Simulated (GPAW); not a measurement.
Consider ZrO2 (Cubic zirconia, Fm-3m).

```cif
data_structure
_symmetry_space_group_name_H-M 'P 1'
_symmetry_Int_Tables_number 1
_cell_length_a 3.5850
_cell_length_b 3.5850
_cell_length_c 3.5850
_cell_angle_alpha 60.000
_cell_angle_beta 60.000
_cell_angle_gamma 60.000
_cell_volume 32.58
loop_
_atom_site_label
_atom_site_type_symbol
_atom_site_fract_x
_atom_site_fract_y
_atom_site_fract_z
_atom_site_occupancy
Zr1 Zr 0.00000 0.00000 0.00000 1
O2 O 0.75000 0.75000 0.75000 1
O3 O 0.25000 0.25000 0.25000 1
```

Absorber: atom 2, with 4 Zr at 2.20 Å (tetrahedral, site symmetry -43m). Method: GPAW, PBE, full core hole (charged cell), 18-atom cell with 6.2 Å between holes, 4×5×5 k points, dipole transitions, Gaussian full width 0.9 eV up to 4 eV, rising linearly to 3.5 eV at 25 eV.

The database entry behind the starting cell differs from later determinations by our own check (about 0.5 % short), so it need not match the best structure at ambient conditions.

Predict the near-edge structure at the O K edge.

Main maxima up to 24 eV above the zero (height): 0.6 eV (1.75), 3.6 eV (2.97), 6.7 eV (0.72), 11.3 eV (1.44) and 22.6 eV (1.15). A K edge sees empty p states; the first features are O p mixed into the empty d states of the Zr neighbours, and the broad ones above probably into the cations' higher empty bands. The total-energy difference plus the lowest empty eigenvalue puts the zero at 539.56 eV. One term is added: -8.91 eV, since the hole is spin-paired here and a spin-polarised one costs that much less in the free atom (computed apart). The photon energy is then 530.65 eV. The functional and the charged cell's background leave an error of a few eV in such absolute values.

The O K spectrum (energy from the lowest empty level; intensity scaled to a mean of 1 over the first 20 eV):

```tsv
E (eV)	intensity
-2.0	0.00
-1.5	0.00
-1.0	0.00
-0.5	0.05
0.0	0.61
0.5	1.70
1.0	1.17
1.5	0.30
2.0	0.14
2.5	0.74
3.0	2.05
3.5	2.95
4.0	2.53
4.5	1.69
5.0	1.10
5.5	0.71
6.0	0.65
6.5	0.71
7.0	0.70
7.5	0.60
8.0	0.45
8.5	0.33
9.0	0.29
9.5	0.40
10.0	0.73
10.5	1.14
11.0	1.40
11.5	1.43
12.0	1.38
12.5	1.35
13.0	1.33
13.5	1.26
14.0	1.14
14.5	1.03
15.0	0.95
15.5	0.91
16.0	0.89
16.5	0.87
17.0	0.83
17.5	0.77
18.0	0.70
18.5	0.64
19.0	0.61
19.5	0.63
20.0	0.69
20.5	0.79
21.0	0.90
21.5	1.02
22.0	1.11
22.5	1.15
23.0	1.13
23.5	1.06
24.0	0.94
24.5	0.81
25.0	0.69
25.5	0.59
26.0	0.52
26.5	0.48
27.0	0.46
27.5	0.46
28.0	0.47
28.5	0.48
29.0	0.50
29.5	0.54
30.0	0.59
30.5	0.65
31.0	0.72
31.5	0.77
32.0	0.80
```

The holes are only 6.2 Å apart, so the shape is probably not converged with cell size; no larger cell was run here. The mesh is coarse (0.27 Å⁻¹ between points), so small maxima may be mesh ripples. The structure is a published determination, not relaxed.

Wall times of the underlying runs (GPAW, PBE, ZrO2, cutoff 500 eV), all on 4 MPI ranks of Intel Xeon Platinum 8559C (Emerald Rapids), shared host:

| run | atoms | k-mesh | spectrum's k-mesh | empty bands | core hole | wall time |
| --- | --- | --- | --- | --- | --- | --- |
| SCF | 3 | 8×8×8 | – | – | – | 5.6 s |
| core-level spectrum | 18 | 3×4×4 | 4×5×5 | 149 | FCH | 4 min |

[Banner, clock and machine lines of the logs are left out without a mark of their own.]

[Logs are printed without paths, hosts, clocks, repeated set-up lines and the standing remarks that a program may print on its own settings, such as how far it seeks lower states.]

[Hosts, paths, dates, database ids (printed as entryN), source tags and the programs' standing remarks are cut or masked in the printed files.]

[Lists of maxima count a maximum above −3 eV only where it reaches 4 % of the highest in the window and stands out from its surroundings by 2 % of it (1.5 % where it reaches 55 %); shoulders and weaker maxima are passed over, and of the rest the first, up to two pre-edge ones and the few strongest are named.]
